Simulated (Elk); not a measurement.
# MgTe (F-43m): optical spectra by all-electron TDDFT kernels and BSE

Wanted: ε₂ and ε(0) of MgTe (F-43m) at five levels, with cost.

Calculated with Elk 11.2.3 (patched build); PBE with a scissors shift, linear response and BSE, all-electron APW+lo.

### 1. The starting structure

Symmetry: F-43m, No. 216, cubic system. The conventional cell has a = 6.464 Å, b = 6.464 Å, c = 6.464 Å, α = 90.00°, β = 90.00°, γ = 90.00°. Nearest to Mg lie 4 Te at 2.80 Å. Nearest to Te lie 4 Mg at 2.80 Å. Farther neighbours and most contacts between anions are not listed.

The cell and positions are those that the Materials Project relaxed with its own functionals (PBE, PBE+U or r2SCAN), kept fixed. Spin-orbit coupling is left out unless a step names it.

### 2. Ground state

The input, elk.in:

```
tasks
  0

xctype
  20

rgkmax
  8.5

gmaxvr
  18.0

lmaxapw
  10

lmaxo
  8

nxlo
  2

lorbcnd
  .true.

autolinengy
  .true.

tshift
  .false.

ngridk
  6 6 6

swidth
  0.0005

maxscl
  80

sppath
  './'

avec
  0.0000000000 6.1075926123 6.1075926123
  6.1075926123 0.0000000000 6.1075926123
  6.1075926123 6.1075926123 0.0000000000

atoms
  2
  'Mg.in'
  1
  0.0000000000 0.0000000000 0.0000000000
  'Te.in'
  1
  0.7500000000 0.7500000000 0.7500000000
```

On the command line:

```console
$ OMP_NUM_THREADS=4 elk > log
```

Numbers of over 12 decimals in the logs are rounded to 6 here.

The program printed:

```text
┌─────────────────────────┐
│ Elk code version 11.2.3 │
└─────────────────────────┘

All units are atomic (Hartree, Bohr, etc.)

┌─────────────────────────────────────────────────┐
│ Ground-state run starting from atomic densities │
└─────────────────────────────────────────────────┘

Lattice vectors :
   0.000000000       6.107592612       6.107592612
   6.107592612       0.000000000       6.107592612
   6.107592612       6.107592612       0.000000000

Reciprocal lattice vectors :
 -0.5143749515      0.5143749515      0.5143749515
  0.5143749515     -0.5143749515      0.5143749515
  0.5143749515      0.5143749515     -0.5143749515

Unit cell volume      :    455.6592374
Brillouin zone volume :   0.5443765715

Muffin-tin inner radius fraction :   0.1000000000E-01

Nuclei treated as point charges

Species : 1 (Mg)
 parameters loaded from : Mg.in
 name : magnesium
 nuclear charge    :   -12.00000000
 electronic charge :    12.00000000
 atomic mass :    44305.30466
 muffin-tin radius :    2.200000000
 number of radial points in muffin-tin :    793
 inner part over the whole radius :   0.9941530515E-02
 number on inner part of muffin-tin    :    552
 approximate nuclear radius :   0.5710277704E-04
 number of mesh points to nuclear radius :    241
 atomic positions (lattice), magnetic fields (Cartesian) :
  1 :   0.00000000  0.00000000  0.00000000    0.00000000  0.00000000  0.00000000

Species : 2 (Te)
 parameters loaded from : Te.in
 name : tellurium
 nuclear charge    :   -52.00000000
 electronic charge :    52.00000000
 atomic mass :    232600.5708
 muffin-tin radius :    2.600000000
 number of radial points in muffin-tin :   1193
 inner part over the whole radius :   0.9992174838E-02
 number on inner part of muffin-tin    :    851
 approximate nuclear radius :   0.8944870508E-04
 number of mesh points to nuclear radius :    430
 atomic positions (lattice), magnetic fields (Cartesian) :
  1 :   0.75000000  0.75000000  0.75000000    0.00000000  0.00000000  0.00000000

Total number of atoms per unit cell :    2
Total muffin-tin volume :    118.2244147
 ratio of muffin-tin to unit cell volume :   0.2594579568

Spin treatment :
 spin-unpolarised

Number of Bravais lattice symmetries :   48
Number of crystal symmetries         :   24
Crystal has no inversion symmetry
Complex Hermitian eigensolver will be used

k-point grid :      6     6     6
k-point offset :    0.000000000       0.000000000       0.000000000
k-point set is reduced with full crystal symmetry group
Total number of k-points :       22

Muffin-tin radius times maximum |G+k| :    8.500000000
 using average radius
Maximum |G+k| for APW functions       :    3.541666667
Maximum (1/2)|G+k|²                   :    6.271701389
Maximum |G| for potential and density :    18.00000000
Constant for pseudocharge density :   12
 order of it for each species :   19  19
[...]
sum of occupied eigenvalues :     -4244.6611510117
 electron kinetic            :      7389.1434930331
 core electron kinetic       :      7155.5331026089
 Coulomb                     :     -14194.114303138
 Coulomb potential           :     -11375.345308539
 nuclear-nuclear             :     -575.45190757143
 electron-nuclear            :     -15869.777312241
 Hartree                     :      2251.1149166749
 Madelung                    :     -8506.4416488681
 xc potential                :     -258.45933550590
 exchange                    :     -189.45304531078
 correlation                 :     -3.249333
 electron entropic           :    -0.10208405379445E-11
 total energy                :     -6997.6731882708

Difference between fixed linearisation and Fermi energies (dlefe) :  -0.1367851265

Density of states at Fermi energy :   0.1998661264E-06
 (states/Hartree/unit cell)

Estimated indirect band gap :   0.1017790992
 from k-point 1 to k-point 1
Estimated direct band gap   :   0.1017790992
 at k-point 1

Charges :
 core                        :    38.00000000
 valence                     :    26.00000000
 interstitial                :    3.382985101
 muffin-tins (core leakage)
  species : 1 (Mg)
   atom 1                    :    10.41838076     ( -0.9828258607E-07)
  species : 2 (Te)
   atom 1                    :    50.19863414     (  0.4056744153E-03)
 total in muffin-tins        :    60.61701490
 total calculated charge     :    63.99962147
 total charge                :    64.00000000
 error                       :   0.3785339594E-03

[... loops left out ...]

┌──────────────────┐
│ Loop number : 15 │
└──────────────────┘

Energies :
 Fermi                       :     0.83809030387317E-01
 sum of occupied eigenvalues :     -4238.4410750029
 electron kinetic            :      7388.5075783774
 core electron kinetic       :      7155.0592554862
 Coulomb                     :     -14193.162991579
 Coulomb potential           :     -11375.727341776
 nuclear-nuclear             :     -575.45190757143
 electron-nuclear            :     -15867.232967440
 Hartree                     :      2249.5218834326
 Madelung                    :     -8505.2993206914
 xc potential                :     -251.22131160472
 exchange                    :     -189.40396695610
 correlation                 :     -3.249403
 electron entropic           :    -0.10219395444387E-11
 total energy                :     -6997.3087828488

Difference between fixed linearisation and Fermi energies (dlefe) :  -0.1388373788

Density of states at Fermi energy :   0.1998676782E-06
 (states/Hartree/unit cell)

Estimated indirect band gap :   0.8877710293E-01
 from k-point 1 to k-point 1
Estimated direct band gap   :   0.8877710293E-01
 at k-point 1

Charges :
 core                        :    38.00000000
 valence                     :    26.00000000
 interstitial                :    3.445769038
 muffin-tins (core leakage)
  species : 1 (Mg)
   atom 1                    :    10.45344556     ( -0.9828258740E-07)
  species : 2 (Te)
   atom 1                    :    50.10078541     (  0.4047556037E-03)
 total in muffin-tins        :    60.55423096
 total calculated charge     :    63.99961629
 total charge                :    64.00000000
 error                       :   0.3837115388E-03

┌──────────────────────────────┐
│ Self-consistent loop stopped │
└──────────────────────────────┘

Warning : core states of species 2 leak from the muffin-tin :   0.4047556037E-03

Wrote STATE.OUT
```

It took 26 s on 4 threads of Arm Neoverse V1, shared host; peak memory 0.2 GiB.

Gap 2.42 eV, least direct gap 2.42 eV on this mesh.

### 3. TB09 potential

The TB09 potential is fitted to give wider gaps than a GGA at the cost of a density functional; the difference of the two least direct gaps sets the scissors shift.

elk.in, as its differences from that of step 2:

```diff
@@ -4,3 +4,3 @@
 xctype
-  20
+  100 208 12
 
@@ -18,9 +18,3 @@
 
-nxlo
-  2
-
 lorbcnd
-  .true.
-
-autolinengy
   .true.
@@ -37,3 +31,12 @@
 maxscl
-  80
+  35
+
+mixtype
+  3
+
+epspot
+  1.e-5
+
+epsengy
+  1.0
```

On the command line:

```console
$ OMP_NUM_THREADS=4 elk > log
```

The program printed:

```text
┌─────────────────────────┐
│ Elk code version 11.2.3 │
└─────────────────────────┘

All units are atomic (Hartree, Bohr, etc.)

┌─────────────────────────────────────────────────┐
│ Ground-state run starting from atomic densities │
└─────────────────────────────────────────────────┘

Lattice vectors :
   0.000000000       6.107592612       6.107592612
   6.107592612       0.000000000       6.107592612
   6.107592612       6.107592612       0.000000000

Reciprocal lattice vectors :
 -0.5143749515      0.5143749515      0.5143749515
[...]
muffin-tins (core leakage)
  species : 1 (Mg)
   atom 1                    :    10.39906050     ( -0.9828258518E-07)
  species : 2 (Te)
   atom 1                    :    50.18626217     (  0.3905704352E-03)
 total in muffin-tins        :    60.58532266
 total calculated charge     :    63.99963264
 total charge                :    64.00000000
 error                       :   0.3673627795E-03

Tran-Blaha '09 constant c :    1.193935224

┌──────────────────────────────┐
│ Self-consistent loop stopped │
└──────────────────────────────┘

Warning : core states of species 2 leak from the muffin-tin :   0.3905704352E-03

Wrote STATE.OUT
[key lines of the parts left out:]
total energy                :     -6804.4579990429
```

Wall time 89 s (4 threads); peak memory 0.24 GiB.

Gap 3.53 eV, least direct gap 3.53 eV on this mesh. The potential's own target was not met, but the gap had settled. The shift taken is 1.115 eV.

### 4. Shifted mesh for spectra

Spectra converge faster on a mesh shifted off the symmetry points, so the states are solved again there.

elk.in, as its differences from that of step 3:

```diff
@@ -4,3 +4,3 @@
 xctype
-  100 208 12
+  20
 
@@ -18,3 +18,9 @@
 
+nxlo
+  2
+
 lorbcnd
+  .true.
+
+autolinengy
   .true.
@@ -25,3 +31,3 @@
 ngridk
-  6 6 6
+  4 4 4
 
@@ -31,12 +37,9 @@
 maxscl
-  35
+  80
 
-mixtype
-  3
+vkloff
+  0.05 0.15 0.25
 
-epspot
-  1.e-5
-
-epsengy
-  1.0
+nempty
+  10
```

On the command line:

```console
$ OMP_NUM_THREADS=4 elk > log
```

The program printed:

```text
┌─────────────────────────┐
│ Elk code version 11.2.3 │
└─────────────────────────┘

All units are atomic (Hartree, Bohr, etc.)

┌─────────────────────────────────────────────────┐
│ Ground-state run starting from atomic densities │
└─────────────────────────────────────────────────┘

Lattice vectors :
   0.000000000       6.107592612       6.107592612
   6.107592612       0.000000000       6.107592612
   6.107592612       6.107592612       0.000000000

Reciprocal lattice vectors :
 -0.5143749515      0.5143749515      0.5143749515
[...]
interstitial                :    3.443659419
 muffin-tins (core leakage)
  species : 1 (Mg)
   atom 1                    :    10.45277361     ( -0.9828259051E-07)
  species : 2 (Te)
   atom 1                    :    50.10356697     (  0.4048616173E-03)
 total in muffin-tins        :    60.55634058
 total calculated charge     :    63.99960937
 total charge                :    64.00000000
 error                       :   0.3906257359E-03

┌──────────────────────────────┐
│ Self-consistent loop stopped │
└──────────────────────────────┘

Warning : core states of species 2 leak from the muffin-tin :   0.4048616173E-03

Wrote STATE.OUT
[key lines of the parts left out:]
total energy                :     -6997.3082448007
```

Elapsed: 64 s, on 4 threads; peak memory 0.22 GiB; 4 min of CPU time.

Gap 2.61 eV, least direct gap 2.61 eV on this mesh.

### 5. Independent particles

The simplest spectrum: a sum over transitions, no local fields.

elk.in, as its differences from that of step 4:

```diff
@@ -1,3 +1,4 @@
 tasks
-  0
+  120
+  121
 
@@ -33,8 +34,2 @@
 
-swidth
-  0.0005
-
-maxscl
-  80
-
 vkloff
@@ -44,2 +39,20 @@
   10
+
+swidth
+  0.00551
+
+scissor
+  0.04099
+
+gmaxrf
+  2.5
+
+wplot
+  250 100 0
+  0.0 0.4605
+
+optcomp
+  1 1
+  2 2
+  3 3
```

On the command line:

```console
$ OMP_NUM_THREADS=4 elk > log
```

The program printed:

```text
┌─────────────────────────────────┐
│ Elk code version 11.2.3 started │
└─────────────────────────────────┘

Info(readinput): the functional depends on the density's gradient
 muffin-tin radial points multiplied by    2.00000
 (not where nrmtscf is given)

┌────────────────────┐
│ Current task : 120 │
└────────────────────┘

Info(genpmat): 1 of 64 k-points
Info(genpmat): 4 of 64 k-points
[... further progress lines ...]

Info(writepmat):
 momentum matrix elements written to file PMAT.OUT

┌────────────────────┐
│ Current task : 121 │
└────────────────────┘
Info(dielectric): 2 of 64 k-points
Info(dielectric): 1 of 64 k-points
[... further progress lines ...]

Info(dielectric):
 dielectric tensor written to EPSILON_ij.OUT
 optical conductivity written to SIGMA_ij.OUT
 for components
  i = 1, j = 1
  i = 2, j = 2
  i = 3, j = 3

┌──────────────────┐
│ Elk code stopped │
└──────────────────┘
```

Wall time 2 s (4 threads); peak memory 0.16 GiB.

ε(0) = 5.53, tallest peak 22.6 at 5.81 eV.

### 6. RPA with local fields

Local fields come in through the Hartree kernel.

elk.in, as its differences from that of step 5:

```diff
@@ -1,4 +1,3 @@
 tasks
-  120
-  121
+  320
 
@@ -47,3 +46,3 @@
 gmaxrf
-  2.5
+  1.5
 
@@ -57,2 +56,5 @@
   3 3
+
+fxctype
+  1
```

On the command line:

```console
$ OMP_NUM_THREADS=4 elk > log
```

The program printed:

```text
┌─────────────────────────────────┐
│ Elk code version 11.2.3 started │
└─────────────────────────────────┘

Info(readinput): the functional depends on the density's gradient
 muffin-tin radial points multiplied by    2.00000
 (not where nrmtscf is given)

┌────────────────────┐
│ Current task : 320 │
└────────────────────┘
Info(tddftlr): 1 of 64 k-points
Info(tddftlr): 2 of 64 k-points
[... further progress lines ...]

Info(tddftlr):
 Dielectric tensor written to EPSILON_TDDFT_ij.OUT
 Inverse written to EPSINV_TDDFT_ij.OUT
 Macroscopic part written to EPSM_TDDFT_ij.OUT
 for components
  i = 1, j = 1
  i = 2, j = 2
  i = 3, j = 3

 Faraday angle parameters Δδ and Δβ written to FARADAY.OUT
 MOKE Kerr angle written to KERR_TDDFT.OUT
 Magnetic linear dichroism (MLD) spectrum written to MLD.OUT

 Note that the q-vector is zero and therefore the head of the
 tensor is a 3 × 3 matrix and the wings are 3 × ngrf matrices

┌──────────────────┐
│ Elk code stopped │
└──────────────────┘
```

Run time: 7 s. Hardware: 4 threads; peak memory 0.17 GiB.

ε(0) = 4.79, tallest peak 17.5 at 5.86 eV.

### 7. Bootstrap kernel

The bootstrap kernel is long-ranged and tied to the screening, and can bind an exciton.

elk.in, as its differences from that of step 6:

```diff
@@ -58,3 +58,3 @@
 fxctype
-  1
+  210
```

On the command line:

```console
$ OMP_NUM_THREADS=4 elk > log
```

The program printed:

```text
┌─────────────────────────────────┐
│ Elk code version 11.2.3 started │
└─────────────────────────────────┘

Info(readinput): the functional depends on the density's gradient
 muffin-tin radial points multiplied by    2.00000
 (not where nrmtscf is given)

┌────────────────────┐
│ Current task : 320 │
└────────────────────┘
Info(tddftlr): 1 of 64 k-points
Info(tddftlr): 2 of 64 k-points
[... further progress lines ...]
Info(tddftlr): done 10 bootstrap iterations
 head of matrix v⁻¹⸍² f_xc v⁻¹⸍² :   0.1507466717
  multiplied by -4π gives α :   -1.894338546

Info(tddftlr):
 Dielectric tensor written to EPSILON_TDDFT_ij.OUT
 Inverse written to EPSINV_TDDFT_ij.OUT
 Macroscopic part written to EPSM_TDDFT_ij.OUT
 for components
  i = 1, j = 1
  i = 2, j = 2
  i = 3, j = 3

 Faraday angle parameters Δδ and Δβ written to FARADAY.OUT
 MOKE Kerr angle written to KERR_TDDFT.OUT
 Magnetic linear dichroism (MLD) spectrum written to MLD.OUT

 Note that the q-vector is zero and therefore the head of the
 tensor is a 3 × 3 matrix and the wings are 3 × ngrf matrices

┌──────────────────┐
│ Elk code stopped │
└──────────────────┘
```

Run time: 7.1 s. Hardware: 4 threads; peak memory 0.17 GiB; 26 s of CPU time.

ε(0) = 5.37, tallest peak 18.5 at 4.81 eV.

### 8. Adiabatic LDA kernel

A local kernel lacks the 1/q² term that binds excitons in a solid.

elk.in, as its differences from that of step 7:

```diff
@@ -58,3 +58,3 @@
 fxctype
-  210
+  3
```

On the command line:

```console
$ OMP_NUM_THREADS=4 elk > log
```

The program printed:

```text
┌─────────────────────────────────┐
│ Elk code version 11.2.3 started │
└─────────────────────────────────┘

Info(readinput): the functional depends on the density's gradient
 muffin-tin radial points multiplied by    2.00000
 (not where nrmtscf is given)

┌────────────────────┐
│ Current task : 320 │
└────────────────────┘
Info(tddftlr): 1 of 64 k-points
Info(tddftlr): 2 of 64 k-points
[... further progress lines ...]

Info(tddftlr):
 Dielectric tensor written to EPSILON_TDDFT_ij.OUT
 Inverse written to EPSINV_TDDFT_ij.OUT
 Macroscopic part written to EPSM_TDDFT_ij.OUT
 for components
  i = 1, j = 1
  i = 2, j = 2
  i = 3, j = 3

 Faraday angle parameters Δδ and Δβ written to FARADAY.OUT
 MOKE Kerr angle written to KERR_TDDFT.OUT
 Magnetic linear dichroism (MLD) spectrum written to MLD.OUT

 Note that the q-vector is zero and therefore the head of the
 tensor is a 3 × 3 matrix and the wings are 3 × ngrf matrices

┌──────────────────┐
│ Elk code stopped │
└──────────────────┘
```

Wall time 9.7 s (4 threads); peak memory 0.17 GiB; 29 s of CPU time.

ε(0) = 5.08, tallest peak 18.2 at 5.81 eV.

### 9. Inverse dielectric matrix

The static inverse dielectric matrix screens the electron-hole attraction in the next steps.

elk.in, as its differences from that of step 8:

```diff
@@ -1,3 +1,3 @@
 tasks
-  320
+  180
 
@@ -46,3 +46,3 @@
 gmaxrf
-  1.5
+  2.5
 
@@ -56,5 +56,2 @@
   3 3
-
-fxctype
-  3
```

On the command line:

```console
$ OMP_NUM_THREADS=4 elk > log
```

The program printed:

```text
┌─────────────────────────────────┐
│ Elk code version 11.2.3 started │
└─────────────────────────────────┘

Info(readinput): the functional depends on the density's gradient
 muffin-tin radial points multiplied by    2.00000
 (not where nrmtscf is given)

┌────────────────────┐
│ Current task : 180 │
└────────────────────┘

Info(epsinv): 1 of 10 q-points
Info(epsinv): 2 of 10 q-points
[... further progress lines ...]

Info(writeepsinv):
 inverse RPA dielectric function, ϵ⁻¹(G,G',q,w), written to EPSINV.OUT

┌──────────────────┐
│ Elk code stopped │
└──────────────────┘
```

Run time: 2 min. Hardware: 4 threads; peak memory 0.17 GiB.

(Part 1 of 2 ends here.)

[Paths, hosts, dates, memory and timing lines, banners, echoed tables and standing remarks are left out of the program output.]

[Logs are printed without paths, hosts, clocks, repeated set-up lines and the standing remarks that a program may print on its own settings, such as how far it seeks lower states.]

[Runs of the session that timed out or met a known fault of the program may be left out.]

[Hosts, paths, dates, database ids (printed as entryN), source tags and the programs' standing remarks are cut or masked in the printed files.]
